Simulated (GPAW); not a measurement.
Planning a run of GPAW 26.7.0 on NaCuO2 (C2/m). The input:

```python
import json
import numpy as np
from gpaw.mpi import world
from ase import Atoms
from gpaw import GPAW, PW, FermiDirac

atoms = Atoms(['Na', 'Cu', 'O', 'O'],
    cell=[[3.1770268408, -1.3740000000, 0.0000000000],
      [3.1770268408, 1.3740000000, 0.0000000000],
      [-3.1215883552, 0.0000000000, 5.2458234995]],
    scaled_positions=[[0.5000000000, 0.5000000000, 0.5000000000],
      [0.0000000000, 0.0000000000, 0.0000000000],
      [0.6550000000, 0.6550000000, 0.2300000000],
      [0.3450000000, 0.3450000000, 0.7700000000]],
    pbc=(True, True, True))
calc = GPAW(mode=PW(600),
    xc='LDA',
    kpts={'size': (10, 10, 4), 'gamma': True},
    occupations=FermiDirac(0.001),
    nbands=-8,
    convergence={'density': 1e-6, 'bands': -3},
    maxiter=100,
    txt='gs.txt')
atoms.calc = calc
res = {'energy': atoms.get_potential_energy()}
kpts = calc.get_ibz_k_points()
res['kpts'] = kpts
res['eigenvalues'] = [calc.get_eigenvalues(kpt=k) for k in range(len(kpts))]
res['n_electrons'] = calc.get_number_of_electrons()
calc.write('gs.gpw')

if world.rank == 0:
    with open('result.json', 'w') as f:
        json.dump(res, f, default=lambda x: x.tolist())
```

```sh
mpirun -n 4 gpaw python run.py
```

Question: How long will it take on 4 MPI ranks of Intel Xeon Platinum 8488C (Sapphire Rapids), shared host, and how much memory?

It took 21 s; on shared hardware allow 11 s to 42 s. Peak host memory was 0.81 GiB.

[Paths, hosts, dates, memory and timing lines, banners, echoed tables and standing remarks are left out of the program output.]

[Logs are printed without paths, hosts, clocks, repeated set-up lines and the standing remarks that a program may print on its own settings, such as how far it seeks lower states.]

[Runs of the session that timed out or met a known fault of the program may be left out.]

[Hosts, paths, dates, database ids (printed as entryN), source tags and the programs' standing remarks are cut or masked in the printed files.]
